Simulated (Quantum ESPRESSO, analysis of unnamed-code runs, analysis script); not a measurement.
# Al2O3 (R-3c):Zn_Al, transition levels from a 80-atom cell (Quantum ESPRESSO)

At which Fermi levels does Zn_Al in Al2O3 (R-3c) change its charge? Model: a cell of 80 host atoms with 1 Al taken out and 1 Zn put in.

Main program and level: Quantum ESPRESSO 7.5; Quantum ESPRESSO plane-wave DFT, PBEsol, GBRV 1.5 PBEsol potentials.

## 1. The starting structure

The cell holds 80 atoms: 31 Al, 1 Zn and 48 O. Its edges and angles: a = 10.292 Å, b = 10.292 Å, c = 10.292 Å, α = 55.4°, β = 55.4°, γ = 55.4°. It derives from Al2O3 (space group R-3c). Nearest the centre at fractional (0.426, 0.426, 0.426): Zn2 at 0.00 Å, O49 at 1.86 Å, O20 at 1.86 Å, O26 at 1.86 Å, O25 at 1.98 Å, O18 at 1.98 Å, O47 at 1.98 Å, Al1 at 2.66 Å.

Coordinates:

```
CELL_PARAMETERS angstrom
4.77998 2.75972 8.68628
-4.77998 2.75972 8.68628
0.00000 -5.51945 8.68628
ATOMIC_POSITIONS crystal
Al 0.32395 0.32395 0.32395
Zn 0.42605 0.42605 0.42605
Al 0.07395 0.07395 0.07395
Al 0.17605 0.17605 0.17605
O 0.22208 0.02792 0.37500
O 0.47208 0.12500 0.27792
O 0.02792 0.37500 0.22208
O 0.37500 0.22208 0.02792
O 0.12500 0.27792 0.47208
O 0.27792 0.47208 0.12500
Al 0.32395 0.32395 0.82395
Al 0.42605 0.42605 0.92605
Al 0.07395 0.07395 0.57395
Al 0.17605 0.17605 0.67605
O 0.22208 0.02792 0.87500
O 0.47208 0.12500 0.77792
O 0.02792 0.37500 0.72208
O 0.37500 0.22208 0.52792
O 0.12500 0.27792 0.97208
O 0.27792 0.47208 0.62500
Al 0.32395 0.82395 0.32395
Al 0.42605 0.92605 0.42605
Al 0.07395 0.57395 0.07395
Al 0.17605 0.67605 0.17605
O 0.22208 0.52792 0.37500
O 0.47208 0.62500 0.27792
O 0.02792 0.87500 0.22208
O 0.37500 0.72208 0.02792
O 0.12500 0.77792 0.47208
O 0.27792 0.97208 0.12500
Al 0.32395 0.82395 0.82395
Al 0.42605 0.92605 0.92605
Al 0.07395 0.57395 0.57395
Al 0.17605 0.67605 0.67605
O 0.22208 0.52792 0.87500
O 0.47208 0.62500 0.77792
O 0.02792 0.87500 0.72208
O 0.37500 0.72208 0.52792
O 0.12500 0.77792 0.97208
O 0.27792 0.97208 0.62500
Al 0.82395 0.32395 0.32395
Al 0.92605 0.42605 0.42605
Al 0.57395 0.07395 0.07395
Al 0.67605 0.17605 0.17605
O 0.72208 0.02792 0.37500
O 0.97208 0.12500 0.27792
O 0.52792 0.37500 0.22208
O 0.87500 0.22208 0.02792
O 0.62500 0.27792 0.47208
O 0.77792 0.47208 0.12500
Al 0.82395 0.32395 0.82395
Al 0.92605 0.42605 0.92605
Al 0.57395 0.07395 0.57395
Al 0.67605 0.17605 0.67605
O 0.72208 0.02792 0.87500
O 0.97208 0.12500 0.77792
O 0.52792 0.37500 0.72208
O 0.87500 0.22208 0.52792
O 0.62500 0.27792 0.97208
O 0.77792 0.47208 0.62500
Al 0.82395 0.82395 0.32395
Al 0.92605 0.92605 0.42605
Al 0.57395 0.57395 0.07395
Al 0.67605 0.67605 0.17605
O 0.72208 0.52792 0.37500
O 0.97208 0.62500 0.27792
O 0.52792 0.87500 0.22208
O 0.87500 0.72208 0.02792
O 0.62500 0.77792 0.47208
O 0.77792 0.97208 0.12500
Al 0.82395 0.82395 0.82395
Al 0.92605 0.92605 0.92605
Al 0.57395 0.57395 0.57395
Al 0.67605 0.67605 0.67605
O 0.72208 0.52792 0.87500
O 0.97208 0.62500 0.77792
O 0.52792 0.87500 0.72208
O 0.87500 0.72208 0.52792
O 0.62500 0.77792 0.97208
O 0.77792 0.97208 0.62500
```

The host's dielectric constants go in as inputs: (3.30, 3.30, 3.26) along x, y and z for the electrons alone, (9.71, 9.71, 11.85) along x, y and z with the ions, from a response run on this crystal (DFPT, PBEsol, ph.x of Quantum ESPRESSO) at that run's own cell.

The cell's shortest repeat is 9.6 Å.

## 2. Quantum ESPRESSO: the charge states

Each charge needs its own total energy at its own relaxed structure. These runs start from structures relaxed at a lower cutoff in the same cell. A uniform background keeps charged cells neutral.

Method: Quantum ESPRESSO plane-wave DFT, PBEsol, GBRV 1.5 PBEsol potentials. One state in full; the table below says how the others differ.

pw.in

```
&CONTROL
  calculation = 'relax'
  prefix = 'pwscf'
  outdir = './tmp'
  pseudo_dir = './pseudo'
  tprnfor = .true.
  disk_io = 'low'
  nstep = 70
  forc_conv_thr = 0.00097
  etot_conv_thr = 0.0001
/
&SYSTEM
  ibrav = 0
  nat = 80
  ntyp = 3
  ecutwfc = 40
  ecutrho = 324
  nbnd = 205
  occupations = 'fixed'
  tot_charge = -1
  nosym = .true.
/
&ELECTRONS
  conv_thr = 8d-08
  electron_maxstep = 100
  mixing_beta = 0.5
/
&IONS
  ion_dynamics = 'bfgs'
/
ATOMIC_SPECIES
Al    26.9815 al_pbesol_v1.uspp.F.UPF
Zn    65.3800 zn_pbesol_v1.uspp.F.UPF
O     15.9990 o_pbesol_v1.2.uspp.F.UPF
CELL_PARAMETERS angstrom
   4.7799813494    2.7597235716    8.6862846280
  -4.7799813494    2.7597235716    8.6862846280
   0.0000000000   -5.5194471434    8.6862846280
ATOMIC_POSITIONS crystal
Al     0.3270587782    0.3272150765    0.3273386892
Zn     0.4327536963    0.4328872022    0.4329705837
[... 15 atom lines left out ...]
O      0.3743618024    0.2114709254    0.5305230074
[... 1 atom line left out ...]
O      0.2633186732    0.4749598945    0.6405679960
[... 4 atom lines left out ...]
O      0.2113596636    0.5305436133    0.3745999621
O      0.4748106818    0.6404857373    0.2635142506
[... 6 atom lines left out ...]
Al     0.0768327797    0.5718362490    0.5725517398
[... 13 atom lines left out ...]
O      0.5302593264    0.3745119239    0.2116974502
[... 1 atom line left out ...]
O      0.6402522988    0.2635630667    0.4750584080
O      0.7775508161    0.4715891287    0.1256972274
[... 2 atom lines left out ...]
Al     0.5722294307    0.0770905880    0.5719379816
[... 9 atom lines left out ...]
Al     0.5715673025    0.5724152361    0.0771989288
[... 16 atom lines left out ...]
O      0.7798803148    0.9684101438    0.6265539859
K_POINTS crystal
1
0.25 0.25 0.25 1.0
```

pp_potential.in

```
&INPUTPP
  prefix = 'pwscf'
  outdir = './tmp'
  filplot = 'potential.dat'
  plot_num = 11
/
&PLOT
  nfile = 1
  filepp(1) = 'potential.dat'
  iflag = 3
  output_format = 6
  fileout = 'potential.cube'
/
```

The run is started by

```sh
$ OMP_NUM_THREADS=1 mpirun -n 4 pw.x -in pw.in > pw.out
$ OMP_NUM_THREADS=1 mpirun -n 4 pp.x -in pp_potential.in > pp_potential.out
```

What it wrote:

```text
[shortened: banners, details of potentials and solvers, and blank lines are left out]
     one sub-group per band group will be used
     scalapack distributed-memory algorithm (size of sub-group:  2*  2 procs)
     bravais-lattice index     =            0
     lattice parameter (alat)  =      19.4482  a.u.
     unit-cell volume          =    4639.5269 (a.u.)^3
     number of atoms/cell      =           80
     number of atomic types    =            3
     number of electrons       =       402.00
     number of Kohn-Sham states=          205
     kinetic-energy cutoff     =      40.0000  Ry
     charge density cutoff     =     324.0000  Ry
     scf convergence threshold =      8.0E-08
     mixing beta               =       0.5000
     number of iterations used =            8  plain     mixing
     energy convergence thresh.=      1.0E-04
     force convergence thresh. =      9.7E-04
     Exchange-correlation= SLA  PW   PSX  PSC
                           (   1   4  10   8   0   0   0)
     nstep                     =           70
     crystal axes: (cart. coord. in units of alat)
               a(1) = (   0.464457   0.268155   0.844022 )
               a(2) = (  -0.464457   0.268155   0.844022 )
               a(3) = (   0.000000  -0.536309   0.844022 )
     PseudoPot. # 1 for Al read from file:
     al_pbesol_v1.uspp.F.UPF
     Pseudo is Ultrasoft + core correction, Zval =  3.0
[...]
PseudoPot. # 2 for Zn read from file:
     zn_pbesol_v1.uspp.F.UPF
     Pseudo is Ultrasoft, Zval = 20.0
[...]
PseudoPot. # 3 for O  read from file:
     o_pbesol_v1.2.uspp.F.UPF
     Pseudo is Ultrasoft + core correction, Zval =  6.0
[...]
k = 0.0000 0.0000 0.2962 ( 19818 PWs)   bands (ev):
  -114.1121 -68.5051 -68.4722 -68.4720 -11.5101 -10.9867 -10.5479 -10.5400
[...]
highest occupied, lowest unoccupied level (ev):     8.2082   13.8271
!    total energy              =   -2224.77914655 Ry
     estimated scf accuracy    <       0.00000001 Ry
[...]
convergence has been achieved in  10 iterations
     Forces acting on atoms (cartesian axes, Ry/au):
     atom    1 type  1   force =    -0.00016461    0.00009824    0.00128394
[...]
Total force =     0.010367     Total SCF correction =     0.000082
[...]
number of scf cycles    =   1
     number of bfgs steps    =   0
     energy             new  =   -2224.7791465489 Ry
     new trust radius        =       0.0028166087 bohr
[...]
ATOMIC_POSITIONS (crystal)
Al               0.3270788790        0.3272534006        0.3273584830
[...]
Self-consistent Calculation
[...]
k = 0.0000 0.0000 0.2962 ( 19818 PWs)   bands (ev):
  -114.1110 -68.5042 -68.4711 -68.4710 -11.5090 -10.9852 -10.5461 -10.5376
[...]
highest occupied, lowest unoccupied level (ev):     8.2081   13.8284
!    total energy              =   -2224.77927691 Ry
[...]
convergence has been achieved in   6 iterations
     Forces acting on atoms (cartesian axes, Ry/au):
     atom    1 type  1   force =    -0.00000906    0.00001649    0.00065725
[...]
Total force =     0.002731     Total SCF correction =     0.000025
[...]
bfgs converged in   3 scf cycles and   2 bfgs steps
[...]
End of BFGS Geometry Optimization
     Final energy             =   -2224.7792769078 Ry
[...]
ATOMIC_POSITIONS (crystal)
Al               0.3271168758        0.3273107082        0.3273983696
[...]
JOB DONE.
```

Elapsed: 2.9 min, on 4 MPI ranks of Arm Neoverse V2, shared host; peak memory 2.1 GiB.

The runs, on 4 MPI ranks of Arm Neoverse V2, shared host:

```csv
charge,moment held (μB),k-points,occupations,outcome,force calls,largest force component (eV/Å),time
−1,no spin,"one point at (¼, ¼, ¼)",fixed,converged,3,0.017,2.9 min
0,1,"one point at (¼, ¼, ¼)",fixed,converged,6,0.020,14 min
```

## 3. Corrections and levels

A charged cell interacts with its periodic copies and the background. The energy of a point charge, screened by the host's static dielectric constant, removes the leading part. The potential at far atoms (Gaussian weight of 0.7 Å), less the host's and less the model's, gives a shift, which enters times the charge.

The host is the defect-free supercell at the same k-points; band edges come from the unit cell, dense mesh. Chemical potentials: Al (fcc), O (O2 molecule) and Zn (hcp), in the same program.

Quantum ESPRESSO, by state, in eV:

```csv
charge,moment (μB),"energy over the host, electrons at the valence top",point-charge term,shift at far sites,its spread,correction
−1,0,-6178.03,0.227,0.095,0.028,0.132
0,1,-6178.66,0.000,0.068,0.023,0.000
```

Potentials at atomic sites for charge −1, some of the atoms:

```csv
atom,"distance from the model charge, at the starting site (Å)",potential less the host's (eV),point-charge model (eV)
O49,2.005,0.114,0.245
O18,2.073,0.640,0.240
O50,3.230,0.152,0.011
Al11,3.248,0.067,0.016
Al24,3.516,0.114,-0.010
O45,3.584,0.088,-0.018
O6,3.880,0.234,-0.021
O58,4.368,0.059,-0.055
O19,4.414,0.018,-0.059
O15,4.451,0.068,-0.064
Al52,4.776,0.069,-0.057
O8,5.079,-0.028,-0.070
O55,5.264,0.035,-0.091
O60,5.387,0.030,-0.070
Al51,5.468,0.011,-0.079
Al71,5.768,0.065,-0.088
```

Levels between the charges obtained, the lowest state of each, in eV from the valence top:

```csv
level,corrected,uncorrected
(0/−1),0.769,0.637
```

Limit set by the element alone; other compounds of these elements are not counted. Chemical potentials from the elements' reference states: Al 0.00 eV, O -5.17 eV, Zn 0.00 eV. Formation energy by charge state (Al-rich; gap 5.99 eV):

```csv
charge,at valence top (eV),at conduction bottom (eV),correction included (eV)
0,6.16,6.16,0.00
−1,6.93,0.94,0.13
```

Fermi level (eV), lowest formation energy (eV) and a bar from the least value:
```
     0.00       6.16 ##############################
     0.54       6.16 ##############################
     1.09       5.84 ############################
     1.63       5.30 #########################
     2.18       4.75 ######################
     2.72       4.21 ###################
     3.27       3.66 ################
     3.81       3.12 #############
     4.36       2.57 #########
     4.90       2.03 ######
     5.44       1.48 ###
     5.99       0.94
```

Limit set by the element alone; other compounds of these elements are not counted. Chemical potentials from the elements' reference states: O 0.00 eV, Al -7.75 eV, Zn 0.00 eV. Formation energy by charge state (O-rich; gap 5.99 eV):

```csv
charge,at valence top (eV),at conduction bottom (eV),correction included (eV)
0,-1.59,-1.59,0.00
−1,-0.82,-6.81,0.13
```

```
Fermi level (eV)  lowest formation energy (eV)
            0.00                         -1.59
            0.54                         -1.59
            1.09                         -1.91
            1.63                         -2.46
            2.18                         -3.00
            2.72                         -3.54
            3.27                         -4.09
            3.81                         -4.64
            4.36                         -5.18
            4.90                         -5.72
            5.44                         -6.27
            5.99                         -6.81
```

## 4. What came out

| Quantity | Value |
| --- | --- |
| gap of the host | 5.99 eV |
| level (0/minus 1) | 0.77 eV above the valence top |
| formation energy at charge 0, Fermi level at the valence top, the exchanged atoms from their elements | 6.16 eV |
| formation energy at charge minus 1, Fermi level at the valence top, the exchanged atoms from their elements | 6.93 eV |

With Quantum ESPRESSO, Zn_Al has (0/−1) at 0.77 eV above the valence top, in a gap of 5.99 eV (charges −1 to 0 were run). The largest correction, 0.132 eV at charge −1, is 0.227 eV from the point charge and -0.095 eV from the shift. At charge 0, the highest that was run, a filled one-electron level stands about 0.4 eV above the valence top, so further levels may lie in the gap at charges that weren't run. Under O-rich conditions the lowest formation energy of the charges run is negative for Fermi levels from 0.00 to 5.99 eV. The foreign element is taken from its own standard phase; compounds that it forms with the host's elements would lower its chemical potential, for oxides and fluorides by several eV, and raise these energies as much. Where the chemical potentials rest on the O2 molecule, as in the limit rich in that element, it is taken at 0 K, with no correction of the binding and no zero-point energy. Keep in mind: one k-point off the zone centre stands for the whole zone; PBEsol makes the gap too small and tends to spread out bound carriers.

[Logs are printed without paths, hosts, clocks, repeated set-up lines and the standing remarks that a program may print on its own settings, such as how far it seeks lower states.]

[Hosts, paths, dates, database ids (printed as entryN), source tags and the programs' standing remarks are cut or masked in the printed files.]

[Where a table of states has a column of steps, it counts the stored structures, which are thinned; the runs took as many ionic steps or more.]

[For some hosts the program warned that the k-mesh of the response run may be too coarse for force constants and the static dielectric constant; such warnings are not shown here.]
